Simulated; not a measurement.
# GaAs (F-43m): G0W0 on DFT+U starts, part 2 of 2

Wanted: the sensitivity of G0W0 for GaAs (F-43m) to the U on Ga d.

G0W0 on a series of starts, plane waves, PAW. Known limits of the many-body steps: not at the basis limit; mesh may overstate the screening; no spin-orbit coupling; coarse k mesh.

So far. Step 2 (Start PBE): The gap on the mesh goes from 0.52 eV to 1.23 eV, a correction of +0.72 eV. Between the two edge states, bare exchange in place of the xc potential would open the gap by 5.55 eV, and correlation takes back 4.83 eV. Step 3 (Start PBE+U(Ga-d,1)): Against the run with 6×6×6 mesh, 188 empty bands, screening to 150 eV, PAW set soft_1 files on PBE, the gap moves by +0.005 eV.

## (4) Start PBE+U(Ga-d,2)

Level of this step: G0W0 on PBE+U, plane waves, PAW; PAW set soft_1.

The input, input.yaml:

```yaml
crystal:
  lattice:
    - [0.0, 2.82685, 2.82685]
    - [2.82685, 0.0, 2.82685]
    - [2.82685, 2.82685, 0.0]
  atoms:
    - { symbol: Ga, position: [0.0, 0.0, 0.0] }
    - { symbol: As, position: [0.25, 0.25, 0.25] }
kpoints:
  mp_grid: { grid: [6, 6, 6] }
hamiltonian:
  xc: pbe
  hubbard:
    projectors: ortho-atomic
    sites: [{ species: Ga, l: d, u_eff: 2.0 }]
  pseudopotentials: { kind: paw, paw: { folder: soft_1 } }
scf:
  occupations: { method: fixed }
gw:
  n_empty_bands: 188
  ecut_chi: 150.0
  qp_bands: [v2, c2]
  qp_kpoints: band_edges
  screening: { model: contour_deformation }
```

Started as:

```console
$ dft run input.yaml --threads 3 --pin off --max-ram 92160MiB --backend cuda --events-out ev --progress --plain --runs-dir out --devices 1 --max-vram 13GiB
```

Numbers of over 12 decimals in the logs are rounded to 6 here.

The log of the run:

```text
GPUs: using 1 of 1 available (devices: 1).
[...]
GPU FFT provider: cuFFT
GPU libraries: cuBLAS 13.8.2, cuFFT 12.4.0, cuSOLVER 12.3.4
Crystal: 2 atoms, lattice volume = 45.179 Å³
Basis set: ecut = 420 eV, 893 PW (Γ)
Bands: 18, of which v1, the nominal top of the filled ones, is band 14 counted from 1 (13 counted from 0)
Symmetry: 24 space group operations
[...]
k-points: 16 of 216 (time reversal used)
[...]
1    16     12.2156    -7.9869    -4.5013   -12.5147  0.7393    12.2421    12.2421  root
[...]
12    13      5.2558   -15.6552     2.0425   -13.0088  0.7213     4.6185     4.6518  root
    12    14      5.2558   -15.6552     2.0425   -13.0088  0.7213     4.6185     4.6518  root
    12    15      9.3986    -6.8640    -3.7515   -10.4421  0.7679     9.2264     9.2252  root
    12    16      9.5939    -8.1552    -3.7979   -11.8866  0.7618     9.5275     9.5273  root
[key lines of the parts left out:]
SCF converged after 8 iterations
Free energy (F): -8639.818039 eV
Fermi energy:    7.927623 eV
```

It took 15 s on 1 × NVIDIA H100 80GB HBM3 (shared by 6 runs) with 3 threads of AMD EPYC 7R13 (Zen 3), shared host; peak memory 1.2 GiB; 18 s of CPU time.

Numbers from this step:

- bands summed: 202
- RPA ε∞ on this mesh (eigenvalues): 48.53, 48.53, 48.53
- plane waves in the screening matrix: 169
- G0W0 gap on the mesh: 1.244 eV
- k of the valence top: 0, 0, 0
- k of the conduction bottom: 0, 0, 0
- starting gap on the mesh: 0.5242 eV
- least direct G0W0 gap on the computed points: 1.244 eV

Against the run with 6×6×6 mesh, 188 empty bands, screening to 150 eV, PAW set soft_1 files on PBE+U(Ga-d,1), the gap moves by +0.005 eV.

## (5) Start PBE+U(Ga-d,4)

Edit input.yaml of step 4 so:

```diff
@@ -14,3 +14,3 @@
     projectors: ortho-atomic
-    sites: [{ species: Ga, l: d, u_eff: 2.0 }]
+    sites: [{ species: Ga, l: d, u_eff: 4.0 }]
   pseudopotentials: { kind: paw, paw: { folder: soft_1 } }
```

The log of the run:

```text
GPUs: using 1 of 1 available (devices: 1).
[...]
GPU FFT provider: cuFFT
GPU libraries: cuBLAS 13.8.2, cuFFT 12.4.0, cuSOLVER 12.3.4
Crystal: 2 atoms, lattice volume = 45.179 Å³
Basis set: ecut = 420 eV, 893 PW (Γ)
Bands: 18, of which v1, the nominal top of the filled ones, is band 14 counted from 1 (13 counted from 0)
Symmetry: 24 space group operations
[...]
k-points: 16 of 216 (time reversal used)
[...]
4    14      6.9140   -15.9693     1.2992   -14.1239  0.7425     6.3406     6.3679  root ?
[...]
12    13      5.2552   -15.6427     2.0382   -12.9998  0.7215     4.6179     4.6505  root
    12    14      5.2552   -15.6427     2.0382   -12.9998  0.7215     4.6179     4.6505  root
    12    15      9.3975    -6.8400    -3.7536   -10.4218  0.7682     9.2269     9.2257  root
    12    16      9.5935    -8.1323    -3.7999   -11.8681  0.7622     9.5296     9.5294  root
[key lines of the parts left out:]
SCF converged after 7 iterations
Free energy (F): -8639.810461 eV
Fermi energy:    7.922762 eV
```

It took 30 s on 1 × NVIDIA H100 80GB HBM3 (shared by 6 runs) with 3 threads; peak memory 1.2 GiB.

This step gave:

```yaml
bands_summed: 202
rpa_eps_infinity_on_this_mesh_eigenvalues: 47.20, 47.20, 47.20
plane_waves_in_the_screening_matrix: 169
g0w0_gap_on_the_mesh: 1.253 eV
k_of_the_valence_top: 0, 0, 0
k_of_the_conduction_bottom: 0, 0, 0
starting_gap_on_the_mesh: 0.5314 eV
least_direct_g0w0_gap_on_the_computed_points: 1.253 eV
```

Against the run with 6×6×6 mesh, 188 empty bands, screening to 150 eV, PAW set soft_1 files on PBE+U(Ga-d,2), the gap moves by +0.008 eV.

## (6) The series

All with 6×6×6 mesh, 188 empty bands, screening to 150 eV, PAW set soft_1 files. Times are wall times on 1 × NVIDIA H100 80GB HBM3 (shared by 6 runs) with 3 threads of AMD EPYC 7R13 (Zen 3), shared host, good to a factor of about two.

```csv
U on Ga d (eV),starting gap (eV),G0W0 gap (eV),shift (eV),mean RPA ε∞,time
0,0.52,1.23,+0.72,50.13,25 s
1,0.52,1.24,+0.72,49.30,22 s
2,0.52,1.24,+0.72,48.53,15 s
4,0.53,1.25,+0.72,47.20,30 s
```

## (7) Results

| Quantity | Value |
| --- | --- |
| PBE | start 0.52 eV, G0W0 1.23 eV |
| PBE+U(Ga-d,1) | start 0.52 eV, G0W0 1.24 eV |
| PBE+U(Ga-d,2) | start 0.52 eV, G0W0 1.24 eV |
| PBE+U(Ga-d,4) | start 0.53 eV, G0W0 1.25 eV |
| known limits | not at the basis limit; mesh may overstate the screening; no spin-orbit coupling; coarse k mesh |

In words: From 0 to 4 eV the starting gap changes by +0.02 eV and the G0W0 gap by +0.02 eV, while the mean ε∞ goes from 50.13 to 47.20. The correction stays positive over the whole series, so no start here reproduces itself. Against experiment, by G0W0@PBE: the direct gap of 1.23 eV lies −0.28 eV from the measured 1.51 eV (exciton, 77 K, 2020); the direct gap of 1.23 eV lies −0.18 eV from the measured 1.418 ± 0.005 eV (direct, 300 K, 2008); the direct gap of 1.23 eV lies −0.19 eV from the measured 1.42 eV (direct, 300 K, 2004); the direct gap of 1.23 eV lies −0.18 eV from the measured 1.412 ± 0.01 eV (direct, 300 K, 2008). An exciton line or allowed optical edge lies below the quasiparticle gap by the binding energy; a forbidden edge can push the onset above it. The fundamental gap at the top of the series is 1.25 eV. These are gaps on a coarse mesh. The calculation has static nuclei and no excitons; a measured gap holds zero-point and thermal motion, which mostly lowers it. Bands and cutoff are finite, so the gap is not at the basis limit. The miss can reach some tenths of an eV and take either sign; the mesh is an error of its own. The 6×6×6 mesh is coarse for this cell (its supercell is 24 Å along the shortest edge). The RPA ε∞ on it, from the PBE start, is 50.13; such meshes misread the long-range screening, most where the gap is narrow. The RPA ε∞ on this mesh reaches over 25; with a narrow direct gap a coarse mesh can overstate it, and the correction is then too small. The many-body steps are scalar-relativistic: spin-orbit coupling is not in them.

[Paths, hosts, dates, memory and timing lines, banners, echoed tables and standing remarks are left out of the program output.]

[Logs are printed without paths, hosts, clocks, repeated set-up lines and the standing remarks that a program may print on its own settings, such as how far it seeks lower states.]

[Runs of the session that timed out or met a known fault of the program may be left out.]

[Cells called generated may have been cut or substituted from an entry of the Crystallography Open Database or the Materials Project.]

[Hosts, paths, dates, database ids (printed as entryN), source tags and the programs' standing remarks are cut or masked in the printed files.]
